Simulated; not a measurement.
# V_C-Ga_C in C (Fd-3m), charge −1, part 2 of 2

Wanted: the geometry of V_C-Ga_C at charge −1 in C (Fd-3m), and the states that it brings. We take a cell of 128 host atoms with 1 site emptied and Ga put on another atom's site.

Plane-wave PAW DFT, PBEsol; relaxation and single points of a defect supercell at fixed charge in a uniform background.

So far: The structure; Geometry, PBEsol.

### 3. Single point on the relaxed structure

Level of this step: plane-wave PAW DFT, PBEsol; single point of a charged defect supercell on the structure relaxed with PBEsol; PAW set soft_1.

Defect states can disperse in a cell of this size, so the energy is taken again at a 2×2×2 shifted mesh, on the relaxed structure. This run also reports how far each state near the gap is spread, and the spin density at the nuclei.

The sampling is now a 2×2×2 shifted mesh.

Input file qm1_M2.point/input.yaml:

```yaml
crystal:
  checkpoint: "../qm1_M2.relax.run"
  host: checkpoint
total_charge: -1
basis:
  ecutwfc: 420
  xc_grid: 2
hamiltonian:
  xc: pbesol
  pseudopotentials: { kind: paw, paw: { folder: soft_1 }, xc_functional: pbe }
kpoints:
  mp_grid: { grid: [2, 2, 2], shift: [0.5, 0.5, 0.5] }
magnetization:
  spin_polarized: true
  initial_magnetization: 2
  spin_locking: { lock_magnetization: hard }
scf:
  occupations: { method: fermi_dirac, width: 0.01 }
  max_iter: 80
output:
  forces: true
  eigenvalues: true
  charged_corrections:
    epsilon: 5.87
    static_epsilon: 5.87
    defect_position: [0.40625, 0.53125, 0.53125]
  eigenstates: { localisation: true }
  populations: true
  efg: {}
  band_densities: [{ bands: [v1, v1] }, { bands: [c1, c1] }]
  write_density: true
  write_potential: true
  volumetric_format: npy
  elf: true
checkpoint:
  read: "../qm1_M2.relax.run"
  write: "../qm1_M2.point.run"
  compress: false
  write_wavefunctions: false
  write_every: 100000
```

Run with:

```console
dft run input.yaml --threads 4 --pin off --max-ram 15073MiB --backend cpu --events-out ev --progress --plain --runs-dir out
```

Numbers of over 12 decimals in the logs are rounded to 6 here.

What it wrote:

```text
[...]
crystal.checkpoint: the structure is that of <dir>, a `relax` run, at its step 8: its result, under pbesol at a charge of -1 e; 127 atoms read, 0 with a starting moment; crystal.structure_sha256 for this input is
[...]
Crystal: 127 atoms, lattice volume = 718.100 Å³
Basis set: ecut = 420 eV, 14163 PW (Γ), exchange–correlation on 144×144×144 points (8 copies of the dense FFT grid, shifted against one another)
Bands: 387, of which v1, the nominal top of the filled ones, is band 259 counted from 1 (258 counted from 0)
Symmetry: 1 space group operations
[...]
k-points: 4 of 8 (time reversal used)
[...]
Starting moments: Σ|m| = 2 μB on 127 of 127 sites; this step starts from the density that it was given
[...]
iter 1 solved again at ethr=4.84e-6 eV; its pass at ethr=3.10e-3 eV (dr2=2.51e-2 eV) is discarded
[...]
SCF iter   7: F=-34801.137725 eV  HF=-34801.137725 eV  |F-HF|=6.98e-10  |Δ(HF+E_count)|=   4.82e-8  Δρ=6.02e-7 (↑6.02e-7 ↓5.67e-7)  dr2=4.30e-9  dr2_m=2.99e-10  M=2.000 μB ∫|m|=2.181 μB  ethr=1.21e-11  ⟨swp⟩=7.0  Hψ=14701  notcnv=0
SCF 1 converged in 7 iterations: F = -34801.137725 eV  dr2 = 4.30e-9
[...]
SCF converged after 7 iterations
Stability checked in part: among states of this total moment the steps that led to this state did not find it unstable. No probe was made; neither looks for a lower state of another moment (fixed_total_moment; see scf.lower_state_search)
Magnetization: 2.0000 μB (260.0000 up, 258.0000 down)
Absolute magnetization: 2.1949 μB (∫|ρ↑−ρ↓|, with the PAW one-centre terms)
[...]
Per-site moments (μB) at R_I (Å): [(0.000398199, 0.634550), (0.000246909, 0.634432), (0.000921719, 0.634121), [... 124 left out ...]
Free energy (F): -34801.137725 eV
[...]
Internal energy: -34801.137725 eV  (E = F + TS)
E sigma→0 (E₀):  -34801.137725 eV
Fermi energy:    15.155859 (↑ 16.511287, ↓ 14.530220) eV
[...]
--- Forces (eV/Å), atoms counted from 1 ---
  atom   1  C      0.02966951     0.03477412     0.03446737
  atom   2  C     -0.02926587    -0.03108819    -0.03111321
  [... 49 atoms left out ...]
  atom  52  C     -0.01989033    -0.03777947    -0.00976702
  atom  53  C      0.03531972     0.12651527     0.12627523
  atom  54  Ga     0.00343595    -0.00006526     0.00317444
  atom  55  C     -0.12276297    -0.02410984     0.17034343
  [... 5 atoms left out ...]
  atom  61  C     -0.12243158     0.16843839    -0.02261593
  [... 15 atoms left out ...]
  atom  77  C      0.04785826     0.02344691     0.04303673
  atom  78  C      0.12082272    -0.17285137     0.02242979
  [... 4 atoms left out ...]
  atom  83  C      0.04729493     0.04154276     0.02456890
  atom  84  C      0.11892802     0.02118784    -0.17229051
  atom  85  C     -0.03357582    -0.12676203    -0.12750450
  [... 42 atoms left out ...]
  max |Σ_I F_I| component: 2.07e-6 eV/Å
--- PAW observables at the nuclei: V_zz in 10²¹ V/m², potentials from the cell's mean, atoms counted from 1 ---
  [... 102 lines on atoms farther from the defect left out ...]
  atom  52  C  V_zz =    -0.441851   η = 0.7687   by run symmetry: allowed
            electrostatic potential = -419.531172 V   contact ρ = 860.051248 e/Å³   contact ρ_s (e/Å³): all electrons -0.037864, valence -0.033432
  atom  53  C  V_zz =    -2.112992   η = 0.0634   by run symmetry: allowed
[...]
atom  54  Ga V_zz =    -0.481359   η = 0.5060   by run symmetry: allowed
[...]
atom  55  C  V_zz =    -2.126514   η = 0.0609   by run symmetry: allowed
[...]
atom  61  C  V_zz =    -2.125765   η = 0.0608   by run symmetry: allowed
[...]
atom  77  C  V_zz =    -0.434201   η = 0.7642   by run symmetry: allowed
[...]
atom  78  C  V_zz =    -2.127389   η = 0.0610   by run symmetry: allowed
[...]
atom  83  C  V_zz =    -0.433931   η = 0.7652   by run symmetry: allowed
[...]
atom  84  C  V_zz =    -2.127008   η = 0.0608   by run symmetry: allowed
[...]
atom  85  C  V_zz =    -2.111435   η = 0.0636   by run symmetry: allowed
[...]
--- Charged-cell corrections in eV (Makov–Payne, q = -1.000 e, ε = 5.870) ---
[...]
E_corr1          = +0.395605  (monopole, q²α_M/2εL)
[...]
--- Band table (eV; the first three rows and the last of 8) ---
[...]
[... further k-points left out ...]
--- Löwdin populations: 127 sites ---
  site symbol       q [e]    m [muB]
     0      C      3.9923     0.0006
     1      C      3.9922     0.0003
  [... 49 atoms left out ...]
    51      C      3.9826    -0.0019
    52      C      4.1723     0.2760
    53     Ga     12.4966    -0.0429
    54      C      4.1726     0.2751
  [... 5 atoms left out ...]
    60      C      4.1726     0.2751
  [... 15 atoms left out ...]
    76      C      3.9828    -0.0018
    77      C      4.1727     0.2750
  [... 4 atoms left out ...]
    82      C      3.9828    -0.0018
    83      C      4.1726     0.2750
    84      C      4.1722     0.2763
  [... 42 atoms left out ...]
  spilling = 0.003238 (of n_electrons = 518.000000)
--- Band densities, each state counted as filled ---
  window                                       electrons  max residual (eV)  cut levels
  bands: [v1, v1]                    1.000000 + 1.000000             2.3e-4           0
  bands: [c1, c1]                    1.000000 + 1.000000             2.8e-4           0
```

It took 4.4 min on 4 threads of Arm Neoverse V2, shared host; peak memory 5.6 GiB.

Under PBEsol at a 2×2×2 shifted mesh the largest force component on this structure is 0.17 eV/Å, so it isn't at rest in these settings.

States next to the filling edge at the first k-point, on the run's own zero (eigenstates.tsv). The participation number counts the atoms that a state is spread over, of 127; bands count from 0.

```
spin  band  energy (eV)  occupation  participation  largest share on  share
down   252       12.216        1.00          115.7               C53   0.02
down   253       12.573        1.00          113.9               C55   0.02
down   254       13.007        1.00          114.2               C55   0.02
down   255       13.185        1.00          123.2               C53   0.01
down   256       13.514        1.00           17.6               C53   0.14
down   257       13.617        1.00           17.4              Ga54   0.10
down   258       15.369        0.00           11.0               C85   0.19
down   259       15.676        0.00           11.3               C55   0.14
down   260       18.073        0.00          113.9               C13   0.01
down   261       18.111        0.00          118.5               C66   0.01
down   262       18.122        0.00          116.1               C43   0.02
  up   254       12.932        1.00           95.2               C55   0.03
  up   255       13.132        1.00           61.0               C53   0.06
  up   256       13.217        1.00           57.2               C53   0.07
  up   257       13.278        1.00           25.1               C55   0.08
  up   258       14.828        1.00           11.6               C53   0.19
  up   259       15.139        1.00           12.2               C55   0.14
  up   260       18.062        0.00          114.0               C13   0.01
  up   261       18.100        0.00          118.7               C66   0.01
  up   262       18.109        0.00          117.2               C43   0.02
  up   263       18.119        0.00          113.6               C43   0.01
  up   264       18.135        0.00          116.3               C33   0.01
```

Under PBEsol at the first k-point of a 2×2×2 shifted mesh, the highest filled state is spin up, spread over 12 of 127 atoms, and the lowest empty one, 0.23 eV above it, is spin down, spread over 11 of 127 atoms.

Valence electrons by atom (Löwdin), nearest atoms first, with the excess over far atoms of the same element, which can also hold differences between inequivalent host sites (the log counts sites from 0):

```
atom  distance from the centre (Å)  electrons  excess
Ga54                          0.01     12.497       -
 C84                          2.02      4.173   0.180
 C78                          2.02      4.173   0.180
 C85                          2.02      4.172   0.180
 C53                          2.03      4.172   0.180
 C61                          2.03      4.173   0.180
 C55                          2.03      4.173   0.180
 C83                          2.66      3.983  -0.009
```

The largest moments in the atoms' spheres: C85 0.13, C53 0.13, C61 0.13, C55 0.13, C84 0.13, C78 0.13 μB.

Isotropic hyperfine couplings from the contact spin densities (Fermi contact term with core polarisation, no dipolar part), the largest:

```
atom  isotope  distance from the centre (Å)  contact spin density (e/Å³)  A (MHz)
Ga54     69Ga                          0.01                        -2.20   -175.0
 C61      13C                          2.03                        0.569     47.4
 C84      13C                          2.02                        0.569     47.4
 C55      13C                          2.03                        0.569     47.4
 C78      13C                          2.02                        0.568     47.3
 C85      13C                          2.02                        0.562     46.8
 C53      13C                          2.03                        0.561     46.8
  C5      13C                          4.43                       0.0866      7.2
 C17      13C                          4.43                       0.0866      7.2
C113      13C                          4.41                       0.0865      7.2
```

Spin density in the ac plane at fractional y = 0.531, through the centre, with atoms of C and Ga within 0.45 Å of it.

Ten even steps from '_' (-0.01 e/Å³) to '@' (0.27 e/Å³), each cell a mean:
```
..____________..________________________________________
..______________..______________________________________
________________________________________________________
__________....__________________________________________
__________....________________..________________________
__________..::::________________________________________
__________..**@@++..____________________________________
____________--**++::____________________________________
______________......______..........____________________
__________....______..____..++**::..____________________
__________..==--..__--%%::__--%%##..________..__________
..________..**@@==....##++____::==::____________________
__________..::++**::____..______....____________________
__________..........________....________________________
__________________________..==**--..____________________
__________________________..--@@%%::____________________
______________________________..::..____________________
______________....______________....____________________
________________________________....____________________
________________________________________________________
______________________________..____________..__________
______________________________..____________....________
________________________________________________________
________________________________________________________
```
Columns run along a (10.1 Å), rows up along c (10.1 Å). Atoms in or near the plane, at fractional coordinates: C at (0.00, 0.00), C at (0.06, 0.06), C at (0.00, 0.25), C at (0.06, 0.31), C at (0.00, 0.50), C at (0.07, 0.56), C at (0.00, 0.75), C at (0.07, 0.81), C at (0.25, 0.00), C at (0.31, 0.06), C at (0.25, 0.25), C at (0.31, 0.31), C at (0.25, 0.49), Ga at (0.40, 0.53) and more.

Electrostatic potential energy in the ac plane at fractional y = 0.531, through the centre, with atoms of C and Ga within 0.45 Å of it. With pseudopotentials it is smooth inside the atoms' cores, unlike the true potential.

Ten even steps from '0' (-39 eV) to '9' (15 eV), each cell a mean:
```
0489971048996104899610489961
5689997568999755899975589997
7568999646899864689997568999
6105888500588851058986105898
6302654530275463026656302665
1555740156673015657301655740
0389984258997204899610489971
5589999789999756899975689997
7569999988889974589996569999
6105999988998872058985005898
6302677989999885236556302665
2655642488999989877302655730
0489861158899989999610489961
5689996468988889999975689997
6569998657999987899986479999
5015898511699962379985015898
6302765620276663037556303655
2655730255573025456301666730
0489961048996104888610489961
5689997458999745899975689997
6469998656999865799996569999
5015898511589851158985015898
6302655630275563027656302655
1665730155573015557301655730
```
Columns run along a (10.1 Å; values clipped at the 3rd and 97th percentile), rows up along c (10.1 Å). Atoms in or near the plane, at fractional coordinates: C at (0.00, 0.00), C at (0.06, 0.06), C at (0.00, 0.25), C at (0.06, 0.31), C at (0.00, 0.50), C at (0.07, 0.56), C at (0.00, 0.75), C at (0.07, 0.81), C at (0.25, 0.00), C at (0.31, 0.06), C at (0.25, 0.25), C at (0.31, 0.31), C at (0.25, 0.49), Ga at (0.40, 0.53) and more.

ELF in the ac plane at fractional y = 0.531, through the centre, with atoms of C and Ga within 0.45 Å of it. It is the smooth field of the valence electrons, not physical close to the nuclei.

Ten even steps from '0' (0.02) to '9' (0.91), each cell a mean:
```
4664565466457446645743764575
9962027996203799621379962037
8974115887411589841148984114
7546657743764675366457546645
9736986984798798379879837987
6987983597798359879836987984
3674577687346546645654764575
9962137997312799720379962027
8984102454322688751158984114
7546643322112586366467446646
9736987741000378689879737987
6977985884100137889836977983
4764674587311123345644764564
9962147887312455201379951137
8984115997312699731158973115
7446535754643687676467447646
9737977973797797389779737987
6977983797798479779836977983
4764574477467437756744764564
9962137986213788621379961137
8974115898411589831158974115
7446646754664675465467546646
9747987973797797379879737987
6987983698798369879836987983
```
Columns run along a (10.1 Å), rows up along c (10.1 Å). Atoms in or near the plane, at fractional coordinates: C at (0.00, 0.00), C at (0.06, 0.06), C at (0.00, 0.25), C at (0.06, 0.31), C at (0.00, 0.50), C at (0.07, 0.56), C at (0.00, 0.75), C at (0.07, 0.81), C at (0.25, 0.00), C at (0.31, 0.06), C at (0.25, 0.25), C at (0.31, 0.31), C at (0.25, 0.49), Ga at (0.40, 0.53) and more.

From the caveats of place-levels on the PBEsol run of this state at a 2×2×2 shifted mesh, each cut to its opening words:

- charge −1 (2 μB): how wide its charge is, is not read beside other atoms or cores, and a band state would take no correction

### 4. Results

```yaml
charge: −1
total_moment: 2.00 μB, locked in the input
energy_gained_in_the_first_finished_relaxation_of_this_state_as_set_up: 14.50 eV, from the randomly displaced start
largest_displacement_from_the_ideal_sites: 0.76 Å
atoms_nearest_to_the_centre: Ga 0.01, C 2.02, C 2.02, C 2.02, C 2.03, C 2.03, C 2.03 Å
correction_by_place_levels_image_charge_and_alignment_pbesol: 0.35 eV
highest_filled_state_at_the_first_k_point: spin up, spread over 12 of 127 atoms
lowest_empty_state_at_the_first_k_point: 0.23 eV above it, spin down, spread over 11 of 127 atoms
```

At charge −1 the cell relaxes by 14.50 eV from its start (a figure that depends in part on that start) in its first finished relaxation; after the last one (PBEsol) atoms stand up to 0.76 Å from the ideal sites; at the first k-point the highest filled state is spread over 12 of 127 atoms and the lowest empty one lies 0.23 eV above it. place-levels (PBEsol) holds charge −1 at 2 μB (lowest) and 0 μB (0.06 eV over the lowest), and puts (0/−1) at 1.64 eV and (−1/−2) at 2.92 eV above the valence top, with a gap of 4.02 eV. The energy fell by 14.499 eV from the randomly displaced start; against the sites as typed, Ga54 ends farthest off, by 0.76 Å, once the mean shift is taken out. Against a neutral run at the same places, place-levels reads the difference in charge as wide (1.55 Å where it is widest against the cell, wide from 1.42 Å); the carrier so read can be that of either run. What this leaves open: PBEsol makes the gap too small and tends to spread out bound carriers; force components of up to 0.17 eV/Å remain in a run at the final settings.

[Logs are printed without paths, hosts, clocks, repeated set-up lines and the standing remarks that a program may print on its own settings, such as how far it seeks lower states.]

[Hosts, paths, dates, database ids (printed as entryN), source tags and the programs' standing remarks are cut or masked in the printed files.]

[A defect's name tells the site on which it was built; relaxed atoms can leave that site.]

[For some hosts the program warned that the k-mesh of the response run may be too coarse for force constants and the static dielectric constant; such warnings are not shown here.]
